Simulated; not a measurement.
# Cu3Au (Pm-3m): phonon-mediated transition temperature, part 2 of 2

Wanted: λ, ω_log and Tc of Cu3Au (Pm-3m). The cell shown first is a relaxed one, from steps not shown here.

DFT PBE, scalar-relativistic, plane waves, PAW; PAW set soft_1.

So far, coupling constant λ: step 2 (electron–phonon run: q 3×3×3, k 9×9×9, scattering 12×12×12) 0.142; step 3 (k-mesh 8×8×8, scattering mesh 16×16×16, q mesh 4×4×4) 0.145. Also log mean phonon energy ħω_log (meV): step 2 13.3; step 3 13.3.

### Step 4. Resistivity: q 4×4×4, k 12×12×12, scattering 20×20×20

The next rung changes the k mesh of the density and its response; the scattering mesh, which samples the Fermi surface.

File input.yaml:

```yaml
crystal:
  lattice:
    - [3.7827406814, 0.0, 0.0]
    - [0.0, 3.7827406814, 0.0]
    - [0.0, 0.0, 3.7827406814]
  atoms:
    - { symbol: Cu, position: [0.0, 0.5, 0.5] }
    - { symbol: Cu, position: [0.5, 0.0, 0.5] }
    - { symbol: Cu, position: [0.5, 0.5, 0.0] }
    - { symbol: Au, position: [0.0, 0.0, 0.0] }
kpoints:
  mp_grid: { grid: [12, 12, 12] }
hamiltonian:
  xc: pbe
  pseudopotentials: { kind: paw, paw: { folder: soft_1 } }
scf:
  occupations: { method: methfessel_paxton, width: 0.2 }
output:
  eigenvalues: true
phonons:
  method: dfpt
  qmesh: [4, 4, 4]
  temperatures: { t_max: 1000, t_step: 50 }
  qpath:
    path:
      - [[0.0, 0.0, 0.0], [0.0, 0.5, 0.0], [0.5, 0.5, 0.0], [0.0, 0.0, 0.0], [0.5, 0.5, 0.5], [0.0, 0.5, 0.0]]
      - [[0.5, 0.5, 0.5], [0.5, 0.5, 0.0]]
    npoints: 6
  electrical_resistivity:
    mesh: [20, 20, 20]
    temperatures: [20.0, 50.0, 80.0, 100.0, 150.0, 200.0, 273.0, 300.0, 400.0, 500.0, 600.0, 800.0]
  superconductivity: { mesh: [20, 20, 20] }
```

Started as:

```bash
> dft run input.yaml --threads 16 --pin off --max-ram 92160MiB --backend cuda --events-out ev --progress --plain --runs-dir out --max-vram 78GiB
```

Numbers of over 12 decimals in the logs are rounded to 6 here.

What it wrote:

```text
[...]
Crystal: 4 atoms, lattice volume = 54.128 Å³
Basis set: ecut = 420 eV, 1021 PW (Γ), exchange–correlation on 54×54×54 points (8 copies of the dense FFT grid, shifted against one another)
Bands: 46, of which v1, the nominal top of the filled ones, is band 38 counted from 1 (37 counted from 0)
Symmetry: 48 space group operations
k-points: 84 of 1728
[...]
SCF iter   1: F=—  HF=-33032.539071 eV  |F-HF|=—  |Δ(HF+E_count)|=         —  Δρ=1.86e-1  dr2=3.23e1  ethr=3.10e-3  ⟨swp⟩=5.1  Hψ=12416  notcnv=0
[...]
SCF iter   2: F=—  HF=-33028.873818 eV  |F-HF|=—  |Δ(HF+E_count)|=    3.67e0  S|Δr|=    0.00e0  Δρ=1.01e-1  dr2=1.04e1  ethr=3.10e-3  ⟨swp⟩=2.2  Hψ=7188  notcnv=0  defer=140
[...]
SCF iter  13: F=-33026.925223 eV  HF=-33026.925223 eV  |F-HF|=1.46e-11  |Δ(HF+E_count)|=    0.00e0  S|Δr|=    0.00e0  Δρ=7.74e-8  dr2=1.64e-12  ethr=1.00e-12  ⟨swp⟩=10.6  Hψ=18507  notcnv=0
SCF 1 converged in 13 iterations: F = -33026.925223 eV  dr2 = 1.64e-12
[...]
SCF iter   3: F=-33026.925223 eV  HF=-33026.925223 eV  |F-HF|=0.00e0  |Δ(HF+E_count)|=    0.00e0  S|Δr|=    0.00e0  Δρ=1.89e-7  dr2=8.79e-12  ethr=1.00e-12  ⟨swp⟩=3.1  Hψ=11096  notcnv=0
SCF 2 converged in 3 iterations: F = -33026.925223 eV  dr2 = 8.79e-12
[...]
NSCF: frozen V_eff on 84 k-points, pencils in batches of 32, up to order 184
[...]
NSCF: frozen V_eff on 84 k-points
[...]
SCF 3 converged in 13 iterations: F = -33026.925223 eV  dr2 = 1.66e-12
[...]
SCF converged after 13 iterations
[...]
vibrations of 64 cells: unjudged by the run; compare a larger repeat
[...]
--- Superconductivity: potentials and phonons of a 4×4×4 supercell ---
           mesh         λ    ħω_log (meV)  μ* declared at (meV)
       20×20×20    0.1528          13.242               15.547
       10×10×10    0.1634          13.317               15.564
          5×5×5    0.4550          13.598               15.531
  λ by the species' shares of the modes' patterns: Cu 0.1051, Au 0.0477
[...]
0.08      0.000         0.000    none_found    none_found    none_found    none_found     none_found
      0.10      0.000         0.000    none_found    none_found    none_found    none_found     none_found
      0.12      0.000         0.000    none_found    none_found    none_found    none_found     none_found
      0.13      0.000         0.000    none_found    none_found    none_found    none_found     none_found
      0.14          -             -    none_found    none_found    none_found    none_found     none_found
      0.16          -             -    none_found    none_found    none_found    none_found     none_found
      0.20          -             -    none_found    none_found    none_found    none_found     none_found
  none_found: no transition down to 0.1 K
[...]
vibrations of 64 cells: unjudged by the run; compare a larger repeat
[...]
```

Wall time 1.7 min (1 × NVIDIA GB200 with 16 threads of Arm Neoverse V2, shared host); peak memory 12 GiB; 12 min of CPU time.

Numbers from this step:

* zero point energy: 0.1004 eV/cell
* highest frequency, solved or plainly interpolated: 216.0 cm⁻¹
* Debye temperature (second moment): 266 K
* resistivity at 300 K: 4.015 μΩ cm
* coupling constant λ: 0.1528
* density of states at the Fermi level: 0.5816 states/eV a spin and cell
* log mean phonon energy ħω_log: 13.24 meV
* transport coupling constant λ_tr: 0.1595, 0.1595, 0.1595 (xx, yy, zz)
* Drude plasma energy: 6.643, 6.643, 6.643 eV (xx, yy, zz)
* resistivity times mean free path: 11.09, 11.09, 11.09 × 10⁻¹⁶ Ω m² (xx, yy, zz)
* second-moment phonon energy ħω₂: 15.55 meV

An empty cell: under 1 mK by a formula, or no transition down to the floor of the Eliashberg search. Transition temperatures:

```
  μ*  McMillan Tc (K)  Allen–Dynes Tc (K)
0.08                -                   -
 0.1                -                   -
0.12                -                   -
0.13                -                   -
0.14                -                   -
0.16                -                   -
 0.2                -                   -
```

The Eliashberg function α²F has structure finer than the step of the table below, so its rows give means over 1 meV, whole bins alone (the curve runs from 0.105 to 26.8 meV). Peaks (meV: height): α²F 8.5: 0.0624, 12.5: 0.155, 18.6: 0.0829, 20.0: 0.146, 24.0: 0.111; α²F tr 8.5: 0.0897, 12.5: 0.149, 20.0: 0.165, 24.2: 0.0927.

The Eliashberg function α²F by phonon energy; means over each step:

```
phonon energy (meV)      α²F   α²F tr
                  1   1.3e-4   5.2e-5
                  2   9.0e-4   4.4e-4
                  3  0.00183  0.00103
                  4  0.00300  0.00189
                  5  0.00479  0.00356
                  6  0.00739  0.00641
                  7   0.0118   0.0122
                  8   0.0296   0.0381
                  9   0.0544   0.0705
                 10   0.0383   0.0520
                 11   0.0517   0.0608
                 12    0.120    0.123
                 13    0.100    0.102
                 14   0.0573   0.0628
                 15   0.0196   0.0170
                 16   0.0170   0.0139
                 17   0.0356   0.0425
                 18   0.0590   0.0613
                 19   0.0741   0.0774
                 20    0.112    0.118
                 21   0.0665   0.0574
                 22   0.0174   0.0128
                 23   0.0627   0.0497
                 24   0.0992   0.0832
                 25   0.0448   0.0426
                 26   0.0157   0.0188
```

The Eliashberg function α²F has structure finer than the step of the table below, so its rows give means over 1 meV, whole bins alone (the curve runs from 0.105 to 26.8 meV). Peaks (meV: height): α²F 8.5: 0.0624, 12.5: 0.155, 18.6: 0.0829, 20.0: 0.146, 24.0: 0.111; Cu 12.5: 0.0811, 18.6: 0.081, 20.0: 0.144, 24.0: 0.0948; Au 8.5: 0.0446, 12.3: 0.0753, 24.2: 0.0165.

The Eliashberg function α²F by phonon energy; means over each step:

```
phonon energy (meV)      α²F       Cu       Au
                  1   1.3e-4   7.6e-5   7.6e-5
                  2   9.0e-4   4.6e-4   4.8e-4
                  3  0.00183   8.8e-4   9.4e-4
                  4  0.00300  0.00142  0.00156
                  5  0.00479  0.00223  0.00256
                  6  0.00739  0.00331  0.00406
                  7   0.0118  0.00498  0.00684
                  8   0.0296   0.0101   0.0196
                  9   0.0544   0.0155   0.0389
                 10   0.0383   0.0194   0.0189
                 11   0.0517   0.0304   0.0214
                 12    0.120   0.0620   0.0581
                 13    0.100   0.0691   0.0313
                 14   0.0573   0.0478  0.00952
                 15   0.0196   0.0186  0.00105
                 16   0.0170   0.0157  0.00132
                 17   0.0356   0.0339  0.00172
                 18   0.0590   0.0573  0.00171
                 19   0.0741   0.0725  0.00164
                 20    0.112    0.110  0.00241
                 21   0.0665   0.0633  0.00311
                 22   0.0174   0.0155  0.00186
                 23   0.0627   0.0551  0.00760
                 24   0.0992   0.0844   0.0147
                 25   0.0448   0.0372  0.00759
                 26   0.0157   0.0127  0.00299
```

### Step 5. What came out

| Quantity | Value |
| --- | --- |
| meshes | q 4×4×4, k 12×12×12, scattering 20×20×20 |
| coupling constant λ | 0.153 |
| log mean phonon energy ħω_log | 13.2 meV |

**Reading.** In the last run (PBE, q 4×4×4, k 12×12×12, scattering 20×20×20), with λ = 0.15 and ħω_log = 13.2 meV, Tc at μ* = 0.13 is under 1 mK by the formulas. In that run Allen and Dynes's formula gives no transition above 0.05 K at μ* = 0.10 or more. By the run's own test λ is not converged in the fine mesh: it moves by 7 % between the two finest, and by up to 29 % in the other runs. The run's transport test calls it not converged in the mesh; ρ(300 K) moves by 56 % in the component that moves most. Over the runs, λ takes the values 0.142, 0.145 and 0.153, in the order shown. No spin–orbit coupling, which matters for Au. μ* is a typed number, phonons are harmonic, and spin fluctuations are left out; with λ this near or under μ*(1 + 0.62 λ), the formulas give Tc only to its order of magnitude, or none.

[Logs are printed without paths, hosts, clocks, repeated set-up lines and the standing remarks that a program may print on its own settings, such as how far it seeks lower states.]

[Hosts, paths, dates, database ids (printed as entryN), source tags and the programs' standing remarks are cut or masked in the printed files.]
